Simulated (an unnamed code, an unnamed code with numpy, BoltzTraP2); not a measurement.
# Strain and the band edges of RbLuSe2, part 2 of 2

Aim: how do the band edges of RbLuSe2 move and split under small strains? The cell was relaxed beforehand at this level; its volume lies 2.1 % under that of the starting entry.

unnamed code; DFT PBEsol, scalar-relativistic, plane waves, PAW.

So far. Step 5 (Strained cell: uniform, -0.5 %): The pressure is 0.65 GPa.

## 8. Strained cell: along z, +0.5 % (continued)

From the run's Fermi level; bands 1 to 33 are filled. Levels at the listed points:

| k1 | k2 | k3 | band 31 (eV) | band 32 (eV) | band 33 (eV) | band 34 (eV) | band 35 (eV) | band 36 (eV) |
| --- | --- | --- | --- | --- | --- | --- | --- | --- |
| 0 | 0.5 | 0.5 | -2.502 | -1.909 | -1.82 | 0.8789 | 3.033 | 3.963 |
| 0.5 | 0 | 0.5 | -2.502 | -1.909 | -1.82 | 0.8789 | 3.033 | 3.963 |
| 0.5 | 0.5 | 0 | -2.502 | -1.909 | -1.82 | 0.8789 | 3.033 | 3.963 |
| 0 | 0 | 0 | -1.286 | -0.8789 | -0.8789 | 1.6 | 2.129 | 2.29 |

## 9. Strained cell: along z, -0.5 %

The opposite sign, so that central differences cancel the even orders.

The cell differs from the one that the last finished run ended in (a 8.232 → 8.157 Å, b 8.232 → 8.157 Å, c 8.232 → 8.157 Å, α 28.8 → 29.1°, β 28.8 → 29.1°, γ 28.8 → 29.1°).

Contents of input.yaml:

```yaml
crystal:
  lattice:
    - [2.0459011606, 1.1812015858, 7.807164198]
    - [-2.0459011606, 1.1812015858, 7.807164198]
    - [0.0, -2.3624031717, 7.807164198]
  atoms:
    - { symbol: Rb, position: [1.0, 0.0, 0.0] }
    - { symbol: Lu, position: [0.5, 0.5, 0.5] }
    - { symbol: Se, position: [0.2314318767, 0.2314318767, 0.2314318767] }
    - { symbol: Se, position: [0.7685681233, 0.7685681233, 0.7685681233] }
kpoints:
  mp_grid: { grid: [6, 6, 6] }
hamiltonian:
  xc: pbesol
scf:
  occupations: { method: gaussian, width: 0.01 }
  n_extra_bands: 8
output:
  forces: true
  stress: true
  eigenvalues: true
  eigenstates:
    kpoints: [[0.0, 0.5, 0.5], [0.5, 0.0, 0.5], [0.5, 0.5, 0.0], [0.0, 0.0, 0.0]]
  write_potential: true
  volumetric_format: npy
relax:
  adjacent_minimum: "off"
  f_tol: 0.002
  max_steps: 30
```

Launch:

```
dft run input.yaml --threads 2 --pin off --max-ram 5120MiB --backend cpu --events-out ev --progress --plain --runs-dir out
```

Numbers of over 12 decimals in the logs are rounded to 6 here.

Log:

```text
[...]
Crystal: 4 atoms, lattice volume = 113.202 Å³
Basis set: ecut = 420 eV, 2229 PW (Γ), FFT grids on a1−a2, a2, −a2+a3, exchange–correlation on 60×120×60 points (8 copies of the dense FFT grid, shifted against one another)
Bands: 41, of which v1, the nominal top of the filled ones, is band 33 counted from 1 (32 counted from 0)
Symmetry: 12 space group operations
[...]
--- Relaxed structure (4 steps of the walk, 3 accepted, 0 SCFs on fresh bases) ---
  F+E_penalty+E_count = -28683.63066240 eV   max|allowed force component| = 2.930e-5 eV/Å
  atoms:
    - { symbol: Rb, position: [1.0, 5.551115123125783e-17, 0.0] }
    - { symbol: Lu, position: [0.5, 0.5, 0.5] }
    - { symbol: Se, position: [0.231577, 0.231577, 0.231577] }
    - { symbol: Se, position: [0.768423, 0.768423, 0.768423] }
[key lines of the parts left out:]
SCF converged after 4 iterations
Free energy (F): -28683.630662 eV
Fermi energy:    9.088760 eV
P = ⅓ Tr σ = 0.2247 GPa (2.247 kbar)
```

Run time: 14 s. Hardware: 2 threads of Intel Xeon 6975P-C (Granite Rapids), shared host; peak memory 0.54 GiB; 26 s of CPU time.

From the run's Fermi level; bands 1 to 33 are filled. Levels at the listed points:

| k1 | k2 | k3 | band 31 (eV) | band 32 (eV) | band 33 (eV) | band 34 (eV) | band 35 (eV) | band 36 (eV) |
| --- | --- | --- | --- | --- | --- | --- | --- | --- |
| 0 | 0.5 | 0.5 | -2.514 | -1.879 | -1.823 | 0.8778 | 3.075 | 4 |
| 0.5 | 0 | 0.5 | -2.514 | -1.879 | -1.823 | 0.8778 | 3.075 | 4 |
| 0.5 | 0.5 | 0 | -2.514 | -1.879 | -1.823 | 0.8778 | 3.075 | 4 |
| 0 | 0 | 0 | -1.241 | -0.8778 | -0.8778 | 1.706 | 2.138 | 2.288 |

## 10. Deformation potentials

Levels of different cells share no zero. Differences between bands need none; single edges are taken against a deep semicore band.

This step: DFT PBEsol, scalar-relativistic, plane waves, PAW (unnamed code with numpy post-processing).

Numbers from this step:

```
modulus for uniform scaling (Voigt)     : 40.8 GPa
conduction volume potential             : 4.452 eV, from the deepest semicore band
valence volume potential                : 1.492 eV, from the deepest semicore band
longitudinal constants                  : 78.5, 78.5, 75.2 GPa, along x, y and z of the run's Cartesian frame, ions relaxed
effective acoustic potentials           : 4.23, 2.39 eV, electrons and holes, as the scattering model takes them: the volume part, with a shear part where a uniaxial potential or b and d were obtained; below cubic symmetry the r.m.s. over the strain directions that were run, each counted once
bulk modulus                            : 40.8 GPa
volume deformation potential of the gap : 2.96 eV, dE_gap/dlnV
pressure coefficient of the gap         : -72.3 meV/GPa
```

Central differences at +-0.005; hydro per unit volume strain; mean over a degenerate set; potential at the nuclei: smooth potential under a Gaussian of 0.2 Å, mean over atoms; neither reference gives absolute potentials. Deformation, by row:

| strain | band | point | kx (Å⁻¹) | ky (Å⁻¹) | kz (Å⁻¹) | dE/d(strain), from the electrostatic potential at the nuclei (eV) | the same from the deepest semicore band (eV) | lowest branch less the mean (eV) | highest branch less the mean (eV) |
| --- | --- | --- | --- | --- | --- | --- | --- | --- | --- |
| hydro | conduction | F | 0.768 | 0.443 | -0.267 | - | 4.452 | - | - |
| hydro | valence | Γ | 0 | 0 | 0 | - | 1.492 | 0 | 0 |
| xx | conduction | F | 0.768 | 0.443 | -0.267 | - | 5.709 | - | - |
| xx | conduction | F | 0 | -0.887 | -0.267 | - | 4.924 | - | - |
| xx | valence | Γ | 0 | 0 | 0 | - | 1.116 | -2.283 | 2.283 |
| zz | conduction | F | 0.768 | 0.443 | -0.267 | - | 2.452 | - | - |
| zz | valence | Γ | 0 | 0 | 0 | - | 2.227 | 0 | 0 |

One per cent more volume, by uniform scaling, moves the gap of 1.76 eV by +30 meV.

## 11. Results

* modulus for uniform scaling (Voigt): 40.8 GPa
* conduction volume potential: 4.452 eV, from the deepest semicore band
* valence volume potential: 1.492 eV, from the deepest semicore band
* longitudinal constants: 78.5, 78.5, 75.2 GPa, along x, y and z of the run's Cartesian frame, ions relaxed
* effective acoustic potentials: 4.23, 2.39 eV, electrons and holes, as the scattering model takes them: the volume part, with a shear part where a uniaxial potential or b and d were obtained; below cubic symmetry the r.m.s. over the strain directions that were run, each counted once
* bulk modulus: 40.8 GPa
* volume deformation potential of the gap: 2.96 eV, dE_gap/dlnV
* pressure coefficient of the gap: -72.3 meV/GPa

**Reading.** The gap changes by 2.96 eV per unit of uniform volume strain, and by -72 meV per GPa of hydrostatic pressure. Uniform shrinking of the cell narrows the gap. Differences between bands need no reference. Shifts of a single edge depend on the reference, and the one used here is not absolute. Spin–orbit coupling is left out, which can shift and split bands of the heavier elements.

[Launcher and loader lines and one remark on files are left out of these logs.]

[Logs are printed without paths, hosts, clocks, repeated set-up lines and the standing remarks that a program may print on its own settings, such as how far it seeks lower states.]

[Hosts, paths, dates, database ids (printed as entryN), source tags and the programs' standing remarks are cut or masked in the printed files.]
